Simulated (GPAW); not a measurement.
An input for GPAW 26.7.0 (CdS (Greenockite)):

```python
import json
import numpy as np
from gpaw.mpi import world
from gpaw.response.g0w0 import G0W0

gw = G0W0('full.gpw',
    filename='gw',
    kpts=[0],
    bands=(16, 20),
    ecut=120,
    nbands=299,
    integrate_gamma='WS',
    frequencies={'type': 'nonlinear', 'domega0': 0.1, 'omega2': 15.0},
    eta=0.1,
    nblocksmax=True)
gw.calculate()
res = {mode: {k: v for k, v in r.items() if k != 'sigma_eskwn'}
       for mode, r in gw.all_results.items()}

if world.rank == 0:
    with open('result.json', 'w') as f:
        json.dump(res, f, default=lambda x: x.tolist())
```

The database entry behind the starting cell differs from later determinations by our own check (about 0.35 % long), so it need not match the best structure at ambient conditions.

```sh
mpirun -n 8 gpaw python run.py
```

The stored states that it reads are on a 3×3×4 mesh. Symmetry: P6_3mc, No. 186, hexagonal system. Conventional cell: a = 4.150 Å, b = 4.150 Å, c = 6.737 Å, α = 90.00°, β = 90.00°, γ = 120.00°. Nearest to Cd lie 4 S at 2.53 to 2.54 Å. Nearest to S lie 4 Cd at 2.53 to 2.54 Å. Farther neighbours and most contacts between anions are not listed.

**Question.** Estimate wall time and host memory on 8 MPI ranks of Intel Xeon 6975P-C (Granite Rapids), shared host.

It took 4.2 min; on shared hardware allow 2.1 min to 8.5 min. Peak host memory was 4.1 GiB.

The screening grows as filled bands × empty bands × pairs of k points, times the square of the screening basis for the matrix.

[Paths, hosts, dates, memory and timing lines, banners, echoed tables and standing remarks are left out of the program output.]

[Logs are printed without paths, hosts, clocks, repeated set-up lines and the standing remarks that a program may print on its own settings, such as how far it seeks lower states.]

[Runs of the session that timed out or met a known fault of the program may be left out.]

[Hosts, paths, dates, database ids (printed as entryN), source tags and the programs' standing remarks are cut or masked in the printed files.]
